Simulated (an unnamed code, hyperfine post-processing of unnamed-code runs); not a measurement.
# 17O NMR of paramagnetic EuO

How far does Eu shift the 17O resonances of EuO at 320 K?

Calculated with the unnamed code; DFT, PBE+U, plane-wave PAW, default files (PAW set soft_2), collinear spin, scalar-relativistic.

### 1. Starting point

Symmetry: Fm-3m, No. 225, cubic system. Conventional cell: a = 5.144 Å, b = 5.144 Å, c = 5.144 Å, α = 90.00°, β = 90.00°, γ = 90.00°. Nearest to Eu lie 6 O at 2.57 Å. Nearest to O lie 6 Eu at 2.57 Å. Farther neighbours and most contacts between anions are not listed.

Structure file:

```cif
data_structure
_symmetry_space_group_name_H-M 'Fm-3m'
_symmetry_Int_Tables_number 225
_cell_length_a 5.1439
_cell_length_b 5.1439
_cell_length_c 5.1439
_cell_angle_alpha 90.000
_cell_angle_beta 90.000
_cell_angle_gamma 90.000
_cell_volume 136.11
loop_
_atom_site_label
_atom_site_type_symbol
_atom_site_symmetry_multiplicity
_atom_site_Wyckoff_symbol
_atom_site_fract_x
_atom_site_fract_y
_atom_site_fract_z
_atom_site_occupancy
Eu1 Eu 4 a 0.00000 0.00000 0.00000 1
O1 O 4 b 0.50000 0.00000 0.00000 1
```

The cell is an entry of the Crystallography Open Database; it need not be the form that is stable at ambient conditions. The run's cell holds 4 atoms, a multiple of the primitive cell, so that one ion can be reversed against another. The atoms were relaxed beforehand at this level of theory at fixed cell, with all moments parallel.

### 2. The ferromagnetic state

The hyperfine field is read from the state with all Eu moments parallel, which stands for the saturated paramagnet. A Hubbard U holds the open shell closer to the ion than the plain functional does, which changes how much spin reaches the ligands.

input.yaml

```yaml
crystal:
  lattice:
    - [0.0, 5.1439, 5.1439]
    - [2.57195, 0.0, 2.57195]
    - [2.57195, 2.57195, 0.0]
  atoms:
    - { symbol: Eu, position: [0.0, 0.0, 0.0], spin: 7.0 }
    - { symbol: Eu, position: [0.5, 0.0, 0.0], spin: 7.0 }
    - { symbol: O, position: [0.25, 0.5, 0.5] }
    - { symbol: O, position: [0.75, 0.5, 0.5] }
magnetization:
  spin_polarized: true
kpoints:
  mp_grid: { grid: [7, 7, 7] }
scf:
  lower_state_search: "off"
  occupations: { method: fermi_dirac, width: 0.02 }
hamiltonian:
  xc: pbe
  hubbard: [{ species: Eu, l: f, u_eff: 7 }]
output:
  efg:
    contact_densities: true
    quadrupole_moments_barn: { Eu: 0.903, O: -0.02558 }
  forces: false
  write_density: true
  write_potential: true
  elf: true
  volumetric_format: npy
```

On the command line:

```
dft run input.yaml --threads 4 --pin off --max-ram 8192MiB --backend cpu --events-out ev --progress --plain --runs-dir out
```

Numbers of over 12 decimals in the logs are rounded to 6 here.

What it wrote:

```text
[a pick of lines, long numbers rounded; other set-up, energy and force rows are left out]
Functional definition: PBE
Crystal: 4 atoms, lattice volume = 68.053 Å³
Basis set: ecut = 420 eV, 1297 PW (Γ)
Symmetry: 24 space group operations
Magnetic group: BNS 225.116 (UNI 1618), of the structure as read, at distance tolerance 4.1e-5 Å
k-points: 44 of 343
Functional: x = pbe(κ = 0.804, μ = 0.219515), c = pbe(β = 0.066725)
SCF iter   1: F=—  HF=-18671.229364 eV  |F-HF|=—  |Δ(HF+E_count)|=         —  Δρ=3.49e-1 (↑3.49e-1 ↓2.75e-1)  dr2=1.43e1  dr2_m=5.83e1  M=14.000 μB ∫|m|=14.408 μB  β_m=1.00  ethr=3.10e-3  ⟨swp⟩=5.7  Hψ=10991  notcnv=0
preconditioner: auto → Resta (q_TF=auto, 2.556 Å⁻¹)  ε∞=4.7  [insulator: Δε(μ)=2.247 eV  Ē_g=15.086 eV  σ=0.020 eV  W_gap=1.00  n_scr=22 (ndim 8)  ℏωp=29.2 eV  f_vac=0.000  D(μ)=0.00/eV (n_scr^D=0)  ε∞_Penn≈4.7]
SCF iter   2: F=—  HF=-18656.716210 eV  |F-HF|=—  |Δ(HF+E_count)|=    1.45e1  Δρ=6.27e-2 (↑6.27e-2 ↓3.25e-2)  dr2=2.74e0  dr2_m=1.00e0  M=14.000 μB ∫|m|=14.367 μB  β_m=1.00  ethr=3.10e-3  ⟨swp⟩=3.5  Hψ=8674  notcnv=0  defer=202
SCF iter   3: F=—  HF=-18661.156836 eV  |F-HF|=—  |Δ(HF+E_count)|=    4.44e0  Δρ=2.01e-2 (↑2.01e-2 ↓1.58e-2)  dr2=4.90e-1  dr2_m=2.51e-2  M=14.000 μB ∫|m|=14.379 μB  β_m=1.00  ethr=3.10e-3  ⟨swp⟩=3.5  Hψ=7748  notcnv=0  defer=200
SCF iter   4: F=—  HF=-18666.856435 eV  |F-HF|=—  |Δ(HF+E_count)|=    5.70e0  Δρ=8.74e-3 (↑8.74e-3 ↓6.47e-3)  dr2=4.50e-2  dr2_m=2.37e-2  M=14.000 μB ∫|m|=14.383 μB  β_m=0.30  ethr=1.07e-3  ⟨swp⟩=3.7  Hψ=8080  notcnv=0  defer=220
SCF iter   5: F=—  HF=-18670.290830 eV  |F-HF|=—  |Δ(HF+E_count)|=    3.43e0  Δρ=7.43e-3 (↑5.68e-3 ↓7.43e-3)  dr2=1.12e-2  dr2_m=2.35e-2  M=14.000 μB ∫|m|=14.383 μB  β_m=0.30  ethr=9.78e-5  ⟨swp⟩=3.9  Hψ=7108  notcnv=0  defer=223
SCF iter   6: F=—  HF=-18671.507673 eV  |F-HF|=—  |Δ(HF+E_count)|=    1.22e0  Δρ=7.51e-3 (↑4.77e-3 ↓7.51e-3)  dr2=1.08e-2  dr2_m=2.17e-2  M=14.000 μB ∫|m|=14.381 μB  β_m=0.65  ethr=2.44e-5  ⟨swp⟩=4.2  Hψ=7940  notcnv=0  defer=230
SCF iter   7: F=—  HF=-18673.045627 eV  |F-HF|=—  |Δ(HF+E_count)|=    1.54e0  Δρ=6.16e-3 (↑6.16e-3 ↓2.25e-3)  dr2=1.16e-2  dr2_m=1.02e-2  M=14.000 μB ∫|m|=14.375 μB  β_m=0.63  ethr=2.36e-5  ⟨swp⟩=5.8  Hψ=10310  notcnv=0  defer=248
SCF iter   8: F=—  HF=-18673.042488 eV  |F-HF|=—  |Δ(HF+E_count)|=   3.14e-3  Δρ=1.48e-3 (↑1.19e-3 ↓1.48e-3)  dr2=7.25e-4  dr2_m=9.35e-4  M=14.000 μB ∫|m|=14.382 μB  β_m=0.70  ethr=2.36e-5  ⟨swp⟩=4.4  Hψ=7515  notcnv=0  defer=249
SCF iter   9: F=—  HF=-18673.044034 eV  |F-HF|=—  |Δ(HF+E_count)|=   1.55e-3  Δρ=5.28e-4 (↑3.64e-4 ↓5.28e-4)  dr2=1.53e-4  dr2_m=9.44e-5  M=14.000 μB ∫|m|=14.384 μB  β_m=0.78  ethr=1.58e-6  ⟨swp⟩=2.5  Hψ=6137  notcnv=0  defer=247
SCF iter  10: F=—  HF=-18673.044223 eV  |F-HF|=—  |Δ(HF+E_count)|=   1.90e-4  Δρ=3.43e-4 (↑3.43e-4 ↓2.41e-4)  dr2=1.29e-4  dr2_m=1.18e-5  M=14.000 μB ∫|m|=14.386 μB  β_m=0.62  ethr=3.34e-7  ⟨swp⟩=2.1  Hψ=5613  notcnv=0  defer=247
SCF iter  11: F=—  HF=-18673.044200 eV  |F-HF|=—  |Δ(HF+E_count)|=   2.35e-5  Δρ=5.80e-5 (↑4.69e-5 ↓5.80e-5)  dr2=4.35e-6  dr2_m=6.93e-7  M=14.000 μB ∫|m|=14.386 μB  β_m=0.81  ethr=2.81e-7  ⟨swp⟩=2.1  Hψ=4894  notcnv=0  defer=247
SCF iter  12: F=—  HF=-18673.044205 eV  |F-HF|=—  |Δ(HF+E_count)|=   5.86e-6  Δρ=1.07e-5 (↑9.11e-6 ↓1.07e-5)  dr2=2.87e-7  dr2_m=1.08e-8  M=14.000 μB ∫|m|=14.386 μB  β_m=0.91  ethr=9.46e-9  ⟨swp⟩=2.0  Hψ=4824  notcnv=0  defer=249
SCF iter  13: F=-18673.044206 eV  HF=-18673.044206 eV  |F-HF|=3.41e-9  |Δ(HF+E_count)|=   3.42e-7  Δρ=2.06e-6 (↑1.72e-6 ↓2.06e-6)  dr2=2.45e-9  dr2_m=1.54e-9  M=14.000 μB ∫|m|=14.386 μB  ethr=2.17e-10  ⟨swp⟩=11.6  Hψ=13877  notcnv=0
SCF 1 converged in 13 iterations: F = -18673.044206 eV  dr2 = 2.45e-9
SCF converged after 13 iterations
Magnetization: 14.0000 μB (30.0000 up, 16.0000 down)
Absolute magnetization: 14.3865 μB (∫|ρ↑−ρ↓|, with the PAW one-centre terms)
Per-site moments (μB) at R_I (Å): [(6.762525, 1.060929), (6.762525, 1.060929), (-0.083774, 1.060929), (-0.083774, 1.060929)]
Free energy (F): -18673.044206 eV
Fermi energy:    12.753020 eV
--- PAW observables at the nuclei: V_zz in 10²¹ V/m², potentials from the cell's mean, atoms counted from 1 ---
  atom   1  Eu V_zz =    +0.002366   η = 0.0000   by run symmetry: allowed   C_q = +0.0517 MHz
            electrostatic potential = -11501.947844 V   contact ρ = 3677720.466369 e/Å³   contact ρ_s (e/Å³): all electrons +5.843662, valence +66.181546
  atom   2  Eu V_zz =    +0.002366   η = 0.0000   by run symmetry: allowed   C_q = +0.0517 MHz
            electrostatic potential = -11501.947844 V   contact ρ = 3677720.466369 e/Å³   contact ρ_s (e/Å³): all electrons +5.843662, valence +66.181546
  atom   3  O  V_zz =    +0.005594   η = 0.0000   by run symmetry: allowed   C_q = -0.0035 MHz
            electrostatic potential = -629.244835 V   contact ρ = 2157.637708 e/Å³   contact ρ_s (e/Å³): all electrons -0.352231, valence -0.499104
  atom   4  O  V_zz =    +0.005594   η = 0.0000   by run symmetry: allowed   C_q = -0.0035 MHz
            electrostatic potential = -629.244835 V   contact ρ = 2157.637708 e/Å³   contact ρ_s (e/Å³): all electrons -0.352231, valence -0.499104
--- Band table (eV; the first three rows and the last of 88) ---
  k-point 0 ↑: bands = ["-26.7939", "-26.6968", "-7.1905", "-5.4005", "-5.4005", "-5.3095", "-5.3095", "-5.3095", "-4.5954", "-3.0277", "8.1009", "9.2391", "9.2391", "9.6342", "9.6342", "9.6345", "10.9918", "11.1493", "11.1871", "11.1871", "11.4382", "11.4382", "11.4717", "11.4721", "11.4721", "11.4807", "11.4815", "12.4050", "12.4050", "12.4055", "13.9201", "15.9290", "15.9290", "15.9290", "16.5217", "18.1653"]
  k-point 1 ↑: bands = ["-26.7759", "-26.6923", "-7.0191", "-5.9486", "-5.5304", "-5.4528", "-5.3265", "-5.3265", "-4.0115", "-3.2343", "8.4592", "9.2761", "9.3732", "9.3779", "9.5702", "9.5704", "11.0272", "11.1936", "11.2018", "11.2325", "11.4089", "11.4092", "11.4113", "11.4302", "11.4739", "11.4856", "11.5435", "12.0416", "12.1395", "12.1399", "14.9132", "15.9418", "16.2340", "16.3825", "16.3825", "17.5563"]
  k-point 2 ↑: bands = ["-26.7350", "-26.6804", "-6.6961", "-6.5785", "-5.7877", "-5.5685", "-5.3649", "-5.3649", "-3.7746", "-3.3940", "8.6161", "9.2376", "9.4080", "9.4081", "9.6336", "9.7112", "11.1057", "11.2269", "11.2815", "11.2894", "11.2897", "11.3304", "11.3602", "11.3708", "11.4780", "11.5935", "11.6431", "11.7034", "11.7039", "11.8035", "14.6196", "16.1308", "16.9009", "17.4830", "17.4830", "17.9022"]
  k-point 43 ↓: bands = ["-23.5629", "-23.5329", "-5.6112", "-5.5277", "-3.6707", "-3.2695", "-3.1879", "-3.1644", "-2.5539", "-2.4906", "9.2096", "9.3599", "9.7641", "9.7794", "9.9336", "10.0345", "15.5471", "15.8889", "18.1953", "18.3651", "20.0113", "20.0161", "20.2220", "20.6945", "21.7408", "22.0280", "22.2749", "22.4391", "22.7895", "22.9367", "23.0044", "23.0426", "23.1318", "23.1336", "23.1598", "23.1742"]
Occupation matrices written to <dir>
```

Run time: 7.1 s. Hardware: 4 threads of Arm Neoverse V2, shared host; peak memory 0.58 GiB; 23 s of CPU time.

The cell holds 14.00 μB on 2 Eu, so S = 3.50. The contact field is B = (2μ₀/3) μB ρ_s, 7.769 T for 1 e/Å³, and A_iso = γB/(2πS) sums over all ions. The valence part leaves out the polarisation of the shells that the files keep in the core (H has none; for Li and Na most or all inner electrons count as valence):

| site | atom | atoms in cell | links to Eu | field (T) | valence part (T) | A_iso (MHz) |
| --- | --- | --- | --- | --- | --- | --- |
| O | 3 | 2 | bonded to 6 Eu at 2.57 Å | -2.74 | -3.88 | 4.51 |

Spin density in the ac plane at fractional y = 0.000, with atoms of Eu within 0.2 Å of it.

Ten even steps from '_' (0 e/Å³) to '@' (14 e/Å³), each cell a mean:
```
##==______________--##==______________--
....________________....________________
________________________________________
________________________________________
________________________________________
________________________________________
________________________________________
________________________________________
::______________..==--______________..==
@@--____________..##@@--____________..##
```
Columns run along a (7.3 Å), rows up along c (3.6 Å). Atoms in or near the plane, at fractional coordinates: Eu at (0.00, 0.00), Eu at (0.50, 0.00).

### 3. Reversing single moments

Above the ordering point the moments are not free: their couplings set the Weiss constant, which scales every shift. Reversing one ion measures these couplings, and shows at once how much of each shift that ion sends.

input.yaml, the sections that differ from step 2:

```yaml
crystal:
  lattice:
    - [0.0, 5.1439, 5.1439]
    - [2.57195, 0.0, 2.57195]
    - [2.57195, 2.57195, 0.0]
  atoms:
    - { symbol: Eu, position: [0.0, 0.0, 0.0], spin: -6.8 }
    - { symbol: Eu, position: [0.5, 0.0, 0.0], spin: 6.8 }
    - { symbol: O, position: [0.25, 0.5, 0.5] }
    - { symbol: O, position: [0.75, 0.5, 0.5] }
output:
  efg:
    contact_densities: true
    quadrupole_moments_barn: { Eu: 0.903, O: -0.02558 }
  forces: false
# magnetization, kpoints, scf, hamiltonian: as in step 2
```

What it wrote:

```text
[a pick of lines, long numbers rounded; other set-up, energy and force rows are left out]
[...]
atom   1  Eu V_zz =    -0.018220   η = 0.0000   by run symmetry: allowed   C_q = -0.3978 MHz
[...]
atom   2  Eu V_zz =    -0.018220   η = 0.0000   by run symmetry: allowed   C_q = -0.3978 MHz
[...]
atom   3  O  V_zz =    +0.013264   η = 0.0000   by run symmetry: allowed   C_q = -0.0082 MHz
[...]
atom   4  O  V_zz =    +0.013264   η = 0.0000   by run symmetry: allowed   C_q = -0.0082 MHz
[...]
Occupation matrices written to <dir>
```

Run time: 4 s. Hardware: 4 threads; peak memory 0.58 GiB; 13 s of CPU time.

The parallel state has -18673.0442 eV at zero smearing. Each flip reverses one ion with all its periodic images. It gives an energy and, by half the change of the contact field, the share of that set of ions in each shift at 320 K (ppm; atoms of one site can get unlike shares):

| atom reversed | energy (eV) | change (meV) | O |
| --- | --- | --- | --- |
| Eu1 | -18673.0107 | 33.5 | -8620 |

In mean-field theory Θ = ΔE (S + 1) / (6 S k_B): Θ = 83 K. Couplings between an ion and its own images are missing, and in this cell images lie no farther than 1.2 times the shortest distance between magnetic ions, so couplings that may matter are lost and this Θ is not relied on. Θ = 0 is used for the shifts.

### 4. Other levels of theory

Spin transfer to the ligands hangs on how far the functional delocalises the open shell, so other levels show how much the fields depend on it.

Contact fields (T) with all moments parallel; times on 4 threads of Arm Neoverse V2, shared host. PBE0 ran on a 5×5×5 mesh, against 7×7×7 for the first row.

| level | moment (μB) | time | O |
| --- | --- | --- | --- |
| PBE +U Eu 7 eV | 14.00 | 7.1 s | -2.74 |
| PBEsol +U Eu 2.5 eV (gap closed) | 14.00 | 8 s | -2.83 |
| LDA +U Eu 5 eV | 14.00 | 8.2 s | -2.98 |
| PBE0 | 14.00 | 53 s | -3.03 |

### 5. Shifts at temperature

The shift is δ = B · g μB (S + 1) / (3 k_B (T − Θ)) with g = 2; at 320 K and Θ = 0 K one tesla gives 6297 ppm. The anisotropy is a sum over point dipoles on the Eu ions, scaled alike; on atoms bound to Eu, spin in their own p shell adds an anisotropy that this leaves out.

| site | nucleus | δ_iso (ppm) | with the calculated Θ | reduced anisotropy (ppm) | asymmetry |
| --- | --- | --- | --- | --- | --- |
| O | 17O | -17200 | -23300 | 0.0 | 0.00 |

The reduced anisotropy is δ_zz − δ_iso, with zz the principal value farthest from δ_iso. The Weiss constant adds its own doubt: exchange couplings from semilocal functionals with a U can miss even their sign, and a Θ lower by 100 K would lower every shift by 24 %.

### 6. A run that failed

One trial run was spoilt on purpose (a density cutoff under four times the waves').

Changes to input.yaml since step 3:

```diff
@@ -6,4 +6,4 @@
   atoms:
-    - { symbol: Eu, position: [0.0, 0.0, 0.0], spin: -6.8 }
-    - { symbol: Eu, position: [0.5, 0.0, 0.0], spin: 6.8 }
+    - { symbol: Eu, position: [0.0, 0.0, 0.0], spin: 7.0 }
+    - { symbol: Eu, position: [0.5, 0.0, 0.0], spin: 7.0 }
     - { symbol: O, position: [0.25, 0.5, 0.5] }
@@ -17,2 +17,3 @@
   occupations: { method: fermi_dirac, width: 0.02 }
+  max_iter: 50
 hamiltonian:
@@ -24,2 +25,4 @@
     quadrupole_moments_barn: { Eu: 0.903, O: -0.02558 }
-  forces: false
+  forces: true
+basis:
+  ecutrho_ratio: 0
```

What it wrote:

```text
Error: invalid value for `basis.ecutrho_ratio`: must be in [1, 1024]; got 0
```

Wall time 0.1 s (4 threads); peak memory 0.08 GiB.

The program refused it. It gives no fields.

### 7. Summary of results

```
spin of Eu                                   : 3.50
Weiss constant, mean field (rough, not used) : 83 K
17O contact shift at 320 K, Θ = 0 K          : -17200 ppm
```

At 320 K the Eu moments shift 17O on O by -17200 ppm, scaled with a pure Curie law. No measured Weiss constant is at hand, and the one from single flips is too rough to scale with, so the shifts are given for a pure Curie law; each 30 K of Θ would move them by about 9 %. The flip reverses only 6 of the 12 nearest couplings; if all are alike and farther ones are small, Θ would be near 167 K, and at 320 K every shift would be 2.09 times the value at Θ = 0. The calculated Θ of 83 K would multiply them by 1.35. Over the levels shown that keep the moment and carry no mark, the field at O runs from -3.03 T (PBE0) to -2.74 T (PBE +U Eu 7 eV). 1 further run of this session (trial settings, or flips that did not finish) is not shown. All this holds only well above the ordering temperature and the strongest exchange, neither of which is computed. The orbital (chemical) shift and the pseudocontact shift from g anisotropy are not included. The contact density that the log prints at Eu itself is not to be used: it has the opposite sign to measured fields of 4f⁷ ions. Fields at its neighbours can be tens of per cent off. For anions bound to the magnetic ion the point-dipole anisotropy lacks the spin in their own p orbitals, and their lines are broad and relax fast. On O total and valence fields differ by over a quarter of the total (by up to 0.42 times the total); that core part hangs on the functional and on the program's treatment of the cores, and where it exceeds the total neither size nor sign of the shift is settled. The dipole sum is for a spherical crystallite; bulk susceptibility, which broadens real lines, and quadrupolar couplings are left out.

[Logs are printed without paths, hosts, clocks, repeated set-up lines and the standing remarks that a program may print on its own settings, such as how far it seeks lower states.]

[Hosts, paths, dates, database ids (printed as entryN), source tags and the programs' standing remarks are cut or masked in the printed files.]
